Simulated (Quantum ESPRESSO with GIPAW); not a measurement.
# Solid-state NMR of ZnO by GIPAW

Aim: the magnetic shielding of every site in ZnO.

Main program and level: Quantum ESPRESSO with GIPAW 8.0dev (patched build); DFT, PBEsol, plane-wave PAW (pslibrary 1.0.0 recipes), scalar-relativistic, GIPAW; a patched development version of the program.

**1. Starting point**

Symmetry: P4_2/mnm, No. 136, tetragonal system. The conventional cell has a = 5.518 Å, b = 5.518 Å, c = 3.259 Å, α = 90.00°, β = 90.00°, γ = 90.00°. Nearest to Zn lie 4 O at 1.94 to 2.01 Å. O has 4 Zn at 1.94 to 2.01 Å nearest. Farther neighbours and most contacts between anions are not listed.

The cell is a computed entry of the Materials Project; it need not be the form that is stable at ambient conditions.

A relaxation of the atoms beforehand (Quantum ESPRESSO with GIPAW) moved none by more than 0.003 Å.

**2. The SCF step**

First the ground state. The response equations take the occupied wavefunctions as exact, so conv_thr is set much tighter than for an energy. No empty states are asked for: the response is solved without them. The mesh has a spacing of 0.15 Å⁻¹ at most. The PAW files were made with ld1.x from the pslibrary 1.0.0 recipes, with GIPAW reconstruction switched on.

File scf.in:

```
&control
  calculation = 'scf'
  prefix = 'x'
  outdir = './tmp/'
  pseudo_dir = './'
/
&system
  ibrav = 0
  nat = 8
  ntyp = 2
  ecutwfc = 55
  ecutrho = 330
  nbnd = 36
/
&electrons
  conv_thr = 1.0d-10
  mixing_beta = 0.7
  electron_maxstep = 100
/
ATOMIC_SPECIES
  Zn 65.380 Zn.pbesol-dn-kjpaw_psl.1.0.0-gipaw.UPF
  O 15.999 O.pbesol-n-kjpaw_psl.1.0.0-gipaw.UPF
CELL_PARAMETERS angstrom
  5.51757007 0.00000000 0.00000000
  0.00000000 5.51757007 0.00000000
  0.00000000 0.00000000 3.25877877
ATOMIC_POSITIONS crystal
  Zn 0.31803083 0.68196917 -0.00000000
  Zn 0.68196917 0.31803083 0.00000000
  Zn 0.81803083 0.81803083 0.50000000
  Zn 0.18196917 0.18196917 0.50000000
  O 0.31731267 0.31731267 -0.00000000
  O 0.68268733 0.68268733 0.00000000
  O 0.18268733 0.81731267 0.50000000
  O 0.81731267 0.18268733 0.50000000
K_POINTS automatic
  8 8 13 0 0 0
```

Launch:

```sh
mpirun -np 4 pw.x -nk 4 -in scf.in > scf.out
```

The log of the run:

```text
using ibrav=0 with symmetry is DISCOURAGED, use correct ibrav instead

     bravais-lattice index     =            0
     lattice parameter (alat)  =      10.4267  a.u.
     unit-cell volume          =     669.4948 (a.u.)^3
     number of atoms/cell      =            8
     number of atomic types    =            2
     number of electrons       =        72.00
     number of Kohn-Sham states=           36
     kinetic-energy cutoff     =      55.0000  Ry
     charge density cutoff     =     330.0000  Ry
     scf convergence threshold =      1.0E-10
     mixing beta               =       0.7000
     number of iterations used =            8  plain     mixing
     Exchange-correlation= SLA-PW-PSX-PSC
                           (   1   4  10   8   0   0   0)
[...]
Zn               12.00    65.38000     Zn( 1.00)
     O                 6.00    15.99900     O ( 1.00)

     16 Sym. Ops., with inversion, found ( 8 have fractional translation)
[...]
number of k points=   105

     Number of k-points >= 100: set verbosity='high' to print them.

     Dense  grid:    67711 G-vectors     FFT dimensions: (  64,  64,  36)

     Smooth grid:    36921 G-vectors     FFT dimensions: (  50,  50,  30)

     Check: negative core charge=   -0.000002

     Initial potential from superposition of free atoms

     starting charge      71.9860, renormalised to      72.0000
     Starting wfcs are   52 randomized atomic wfcs

     Self-consistent Calculation

     iteration #  1     ecut=    55.00 Ry     beta= 0.70
     Davidson diagonalization with overlap
     ethr =  1.00E-02,  avg # of iterations =  2.0

     total energy              =   -1127.88215513 Ry
     estimated scf accuracy    <       1.29378272 Ry

     iteration #  2     ecut=    55.00 Ry     beta= 0.70
     Davidson diagonalization with overlap
     ethr =  1.80E-03,  avg # of iterations =  6.1

     total energy              =   -1128.39138905 Ry
     estimated scf accuracy    <       1.33614856 Ry

     iteration #  3     ecut=    55.00 Ry     beta= 0.70
     Davidson diagonalization with overlap
     ethr =  1.80E-03,  avg # of iterations =  2.0

     total energy              =   -1128.28962582 Ry
     estimated scf accuracy    <       0.28467733 Ry

[...]
c_bands:  1 eigenvalues not converged
     c_bands:  1 eigenvalues not converged
     c_bands: 2 eigenvalues not converged on the other pools
[...]
total energy              =   -1128.60994417 Ry
[...]
iteration # 39     ecut=    55.00 Ry     beta= 0.70
     Davidson diagonalization with overlap
     ethr =  2.30E-10,  avg # of iterations =  1.6

     total energy              =   -1128.60994414 Ry
     estimated scf accuracy    <       0.00000010 Ry

     iteration # 40     ecut=    55.00 Ry     beta= 0.70
     Davidson diagonalization with overlap
     ethr =  1.33E-10,  avg # of iterations =  4.5

     The search for the lowest empty level did not converge at 1 k points, so a gap is not shown: raise nbnd to see it

     End of self-consistent calculation
     [one-electron energies left out]

!    total energy              =   -1128.60994418 Ry
     total all-electron energy =    -14957.618640 Ry
     estimated scf accuracy    <          8.1E-11 Ry

     The total energy is the sum of the following terms:
     one-electron contribution =    -324.40586627 Ry
     hartree contribution      =     243.71242840 Ry
     xc contribution           =    -216.49294207 Ry
     ewald contribution        =    -422.49043532 Ry
     one-center paw contrib.   =    -408.93312891 Ry

     convergence has been achieved in  40 iterations
[...]
JOB DONE.
```

Run time: 6.9 min. Hardware: 4 MPI ranks of Arm Neoverse V1, shared host; peak memory 0.9 GiB.

It converged in 40 cycles to an estimated accuracy of 8e-11 Ry, on 105 irreducible k-points.

**3. Shieldings**

The job finds the current that a weak uniform field induces (applied as a long wave, q_gipaw) and the field that this current makes at each nucleus. On atoms with p or d valence electrons much of the paramagnetic part arises close to the nucleus, where the PAW partial waves rebuild the true states. pawproj makes the reconstruction use the PAW data sets' own projectors.

File nmr.in:

```
&inputgipaw
  job = 'nmr'
  prefix = 'x'
  tmp_dir = './tmp/'
  restart_mode = 'from_scratch'
  verbosity = 'low'
  q_gipaw = 0.01
  spline_ps = .true.
  conv_threshold = 1.0d-11
  use_nmr_macroscopic_shape = .false.
  pawproj(1) = .true.
  pawproj(2) = .true.
/
```

Launch:

```sh
mpirun -np 4 gipaw.x -in nmr.in > nmr.out
```

The log of the run:

```text
[banner, memory and clock lines left out]
[a note of our patched build left out]

     Parallelizing q-star over 1 images

     IMPORTANT: XC functional enforced from input :
     Exchange-correlation= PBESOL
                           (   1   4  10   8   0   0   0)
     Any further DFT definition will be discarded
     Please, verify this is what you really want

     Check: negative core charge=   -0.000002
[...]
alpha_pv=     36.1596 eV

     spline_ps is .false., expect some extrapolation errors

     q-space interpolation up to    66.00 Rydberg

     GIPAW job: nmr
     NMR macroscopic correction: no
[...]
Computing the magnetic susceptibility     isolve=0    ethr=  0.1000E-10
     Starting from scratch
     k-point #    1 of   105      pool #  1    cpu time:       1.1
[...]
End of magnetic susceptibility calculation

     f-sum rule (1st term):
           -45.1570          0.0000          0.0000
             0.0000        -45.1570          0.0000
             0.0000          0.0000        -45.1857

     f-sum rule (2nd term):
            -0.8028          0.0000          0.0000
             0.0000         -0.8028          0.0000
             0.0000          0.0000         -0.7802

     f-sum rule (should be   -45.9558):
           -45.9598          0.0000          0.0000
             0.0000        -45.9598          0.0000
             0.0000          0.0000        -45.9659

[... susceptibilities left out ...]
     Contributions to the NMR chemical shifts: -------------------------------

     Macroscopic shape contribution in ppm:                    0.00
             0.0000          0.0000          0.0000
             0.0000          0.0000          0.0000
             0.0000          0.0000          0.0000

     Core contribution in ppm:

     Atom  1  Zn  pos: (  0.318031  0.681969  0.000000)  core sigma:        2274.59
     Atom  2  Zn  pos: (  0.681969  0.318031  0.000000)  core sigma:        2274.59
     Atom  3  Zn  pos: (  0.818031  0.818031  0.295309)  core sigma:        2274.59
     Atom  4  Zn  pos: (  0.181969  0.181969  0.295309)  core sigma:        2274.59
     Atom  5  O   pos: (  0.317313  0.317313  0.000000)  core sigma:         270.50
     Atom  6  O   pos: (  0.682687  0.682687  0.000000)  core sigma:         270.50
     Atom  7  O   pos: (  0.182687  0.817313  0.295309)  core sigma:         270.50
     Atom  8  O   pos: (  0.817313  0.182687  0.295309)  core sigma:         270.50

     Bare contribution in ppm:

     Atom  1  Zn  pos: (  0.318031  0.681969  0.000000)  bare sigma:          32.78
[...]
Atom  2  Zn  pos: (  0.681969  0.318031  0.000000)  bare sigma:          32.78
[...]
Atom  3  Zn  pos: (  0.818031  0.818031  0.295309)  bare sigma:          32.78
[...]
Atom  4  Zn  pos: (  0.181969  0.181969  0.295309)  bare sigma:          32.78
[...]
Atom  5  O   pos: (  0.317313  0.317313  0.000000)  bare sigma:          60.90
[...]
Atom  6  O   pos: (  0.682687  0.682687  0.000000)  bare sigma:          60.90
[...]
Atom  7  O   pos: (  0.182687  0.817313  0.295309)  bare sigma:          60.90
[...]
Atom  8  O   pos: (  0.817313  0.182687  0.295309)  bare sigma:          60.90
[...]
Diamagnetic contribution in ppm:

     Atom  1  Zn  pos: (  0.318031  0.681969  0.000000)  dia sigma:         214.12
[...]
Atom  2  Zn  pos: (  0.681969  0.318031  0.000000)  dia sigma:         214.12
[...]
Atom  3  Zn  pos: (  0.818031  0.818031  0.295309)  dia sigma:         214.12
[...]
Atom  4  Zn  pos: (  0.181969  0.181969  0.295309)  dia sigma:         214.12
[...]
Atom  5  O   pos: (  0.317313  0.317313  0.000000)  dia sigma:          17.30
[...]
Atom  6  O   pos: (  0.682687  0.682687  0.000000)  dia sigma:          17.30
[...]
Atom  7  O   pos: (  0.182687  0.817313  0.295309)  dia sigma:          17.30
[...]
Atom  8  O   pos: (  0.817313  0.182687  0.295309)  dia sigma:          17.30
[...]
Paramagnetic contribution in ppm:

     Atom  1  Zn  pos: (  0.318031  0.681969  0.000000)  para sigma:         722.90
[...]
Atom  2  Zn  pos: (  0.681969  0.318031  0.000000)  para sigma:         722.90
[...]
Atom  3  Zn  pos: (  0.818031  0.818031  0.295309)  para sigma:         722.90
[...]
Atom  4  Zn  pos: (  0.181969  0.181969  0.295309)  para sigma:         722.90
[...]
Atom  5  O   pos: (  0.317313  0.317313  0.000000)  para sigma:         103.99
[...]
Atom  6  O   pos: (  0.682687  0.682687  0.000000)  para sigma:         103.99
[...]
Atom  7  O   pos: (  0.182687  0.817313  0.295309)  para sigma:         103.99
[...]
Atom  8  O   pos: (  0.817313  0.182687  0.295309)  para sigma:         103.99
[...]
Paramagnetic US occ-occ contribution in ppm:

     Atom  1  Zn  pos: (  0.318031  0.681969  0.000000)  para_oo sigma:          -3.65
[...]
Atom  2  Zn  pos: (  0.681969  0.318031  0.000000)  para_oo sigma:          -3.65
[...]
Atom  3  Zn  pos: (  0.818031  0.818031  0.295309)  para_oo sigma:          -3.65
[...]
Atom  4  Zn  pos: (  0.181969  0.181969  0.295309)  para_oo sigma:          -3.65
[...]
Atom  5  O   pos: (  0.317313  0.317313  0.000000)  para_oo sigma:          -2.40
[...]
Atom  6  O   pos: (  0.682687  0.682687  0.000000)  para_oo sigma:          -2.40
[...]
Atom  7  O   pos: (  0.182687  0.817313  0.295309)  para_oo sigma:          -2.40
[...]
Atom  8  O   pos: (  0.817313  0.182687  0.295309)  para_oo sigma:          -2.40
[...]
Paramagnetic US L_R Q_R contribution in ppm:

     Atom  1  Zn  pos: (  0.318031  0.681969  0.000000)  para_lq sigma:       -1825.09
[...]
Atom  2  Zn  pos: (  0.681969  0.318031  0.000000)  para_lq sigma:       -1825.09
[...]
Atom  3  Zn  pos: (  0.818031  0.818031  0.295309)  para_lq sigma:       -1825.09
[...]
Atom  4  Zn  pos: (  0.181969  0.181969  0.295309)  para_lq sigma:       -1825.09
[...]
Atom  5  O   pos: (  0.317313  0.317313  0.000000)  para_lq sigma:        -219.49
[...]
Atom  6  O   pos: (  0.682687  0.682687  0.000000)  para_lq sigma:        -219.49
[...]
Atom  7  O   pos: (  0.182687  0.817313  0.295309)  para_lq sigma:        -219.49
[...]
Atom  8  O   pos: (  0.817313  0.182687  0.295309)  para_lq sigma:        -219.49
[...]
Total NMR chemical shifts in ppm: ---------------------------------------
     (adopting the Simpson convention for anisotropy and asymmetry)-----------

     Atom  1  Zn  pos: (  0.318031  0.681969  0.000000)  Total sigma:        1415.64
          1361.4928        -92.7490         -0.0000
           -92.7490       1361.4928         -0.0000
            -0.0000         -0.0000       1523.9480

     Zn      1    anisotropy:   -220.35    eta:    0.4745
[...]
Atom  2  Zn  pos: (  0.681969  0.318031  0.000000)  Total sigma:        1415.64
[... its tensor is left out ...]
     Atom  3  Zn  pos: (  0.818031  0.818031  0.295309)  Total sigma:        1415.64
[... its tensor is left out ...]
     Atom  4  Zn  pos: (  0.181969  0.181969  0.295309)  Total sigma:        1415.64
[... its tensor is left out ...]
     Atom  5  O   pos: (  0.317313  0.317313  0.000000)  Total sigma:         230.80
           242.1055         -4.3690          0.0000
            -4.3690        242.1055          0.0000
            -0.0000          0.0000        208.1967

     O       5    anisotropy:    -33.91    eta:    0.3865
[...]
Atom  6  O   pos: (  0.682687  0.682687  0.000000)  Total sigma:         230.80
[... its tensor is left out ...]
     Atom  7  O   pos: (  0.182687  0.817313  0.295309)  Total sigma:         230.80
[... its tensor is left out ...]
     Atom  8  O   pos: (  0.817313  0.182687  0.295309)  Total sigma:         230.80
[... its tensor is left out ...]
```

Wall time 62 min (4 MPI ranks); peak memory 0.41 GiB; 4.1 h of CPU time.

The f-sum rule is met to 0.010 of 46.0 (0.02 %). Converged shieldings require that this miss be small, but a small miss does not prove them.

From the symmetric part of each tensor, with principal values σ11 ≤ σ22 ≤ σ33: σ_iso is their mean, the span is σ33 − σ11 and the skew 3(σ_iso − σ22)/span. (gipaw.x prints an anisotropy in another convention.)

| site | atom no. | atoms in cell | σ_iso (ppm) | span (ppm) | skew |
| --- | --- | --- | --- | --- | --- |
| Zn | 1 | 4 | 1416 | 255 | -0.45 |
| O | 5 | 4 | 230.8 | 38.3 | -0.54 |

The macroscopic shape term is switched off. For a spherical sample the valence susceptibility of this run would add about 13 ppm to every site, a rough estimate, since the susceptibility converges slowly and lacks part of the PAW terms. Differences within the crystal don't depend on it, but shieldings of different compounds can't be compared to better than a few ppm without it.

In this run the largest span is that of Zn (site symmetry m2m), with principal values 1269, 1454 and 1524 ppm.

How the isotropic values are made up (ppm). The core part is that of the free atom's core; bare is the current of the smooth valence states; the last two are what the PAW spheres add to the diamagnetic and the paramagnetic current:

| site | core | bare | reconstruction, dia | reconstruction, para |
| --- | --- | --- | --- | --- |
| Zn | 2274.6 | 32.8 | 214.1 | -1105.8 |
| O | 270.5 | 60.9 | 17.3 | -117.9 |

17O and 67Zn also have a quadrupolar coupling here. It is not given: on PAW files the efg job of this gipaw.x leaves out the augmentation charge of neighbouring atoms and can miss by tens of per cent.

**4. NMR parameters by site**

Covalently bonded atoms count as neighbours within 1.18 times the sum of their radii. Otherwise a cation's neighbours lie within 1.2 times its shortest bond (1.3 for large cations, each anion's radius taken off where they differ), and an anion's are the cations that count it.

| site | atom no. | atoms in cell | surroundings | bonds (Å) | σ_iso (ppm) |
| --- | --- | --- | --- | --- | --- |
| Zn | 1 | 4 | ZnO4 | 1.94 to 2.01 | 1416 |
| O | 5 | 4 | bound to Zn4 | 1.94 to 2.01 | 230.8 |

**5. Outcome**

```yaml
17o_shielding_without_shape_term: 230.8 ppm
67zn_shielding_without_shape_term: 1416 ppm
```

**Reading.** 17O has one site (bound to Zn4), with isotropic shielding 230.8 ppm (shape term left out). A shift needs a reference, δ = σ_ref − σ, fixed on measured compounds; for 17O of this kind at this level too few were at hand, or they scattered too widely about a line, so none is given. No sound run at another cutoff or mesh is at hand, so convergence rests on the f-sum rule and on experience with these files. This build of gipaw.x prints that it is not audited and that its numbers are no references by themselves. It also reports spline_ps as false although the input sets it; why was not traced. pw.x warned of eigenvalues not converged in some cycles of 1 ground-state run, which then met the threshold.

[Banner, clock, file and message-heading lines were taken out of the pw.x and gipaw.x logs.]

[Logs are printed without paths, hosts, clocks, repeated set-up lines and the standing remarks that a program may print on its own settings, such as how far it seeks lower states.]

[Hosts, paths, dates, database ids (printed as entryN), source tags and the programs' standing remarks are cut or masked in the printed files.]

[Where no reference line passes its bar on scatter, no shift is given, so a measured shift of this compound may stand uncompared.]
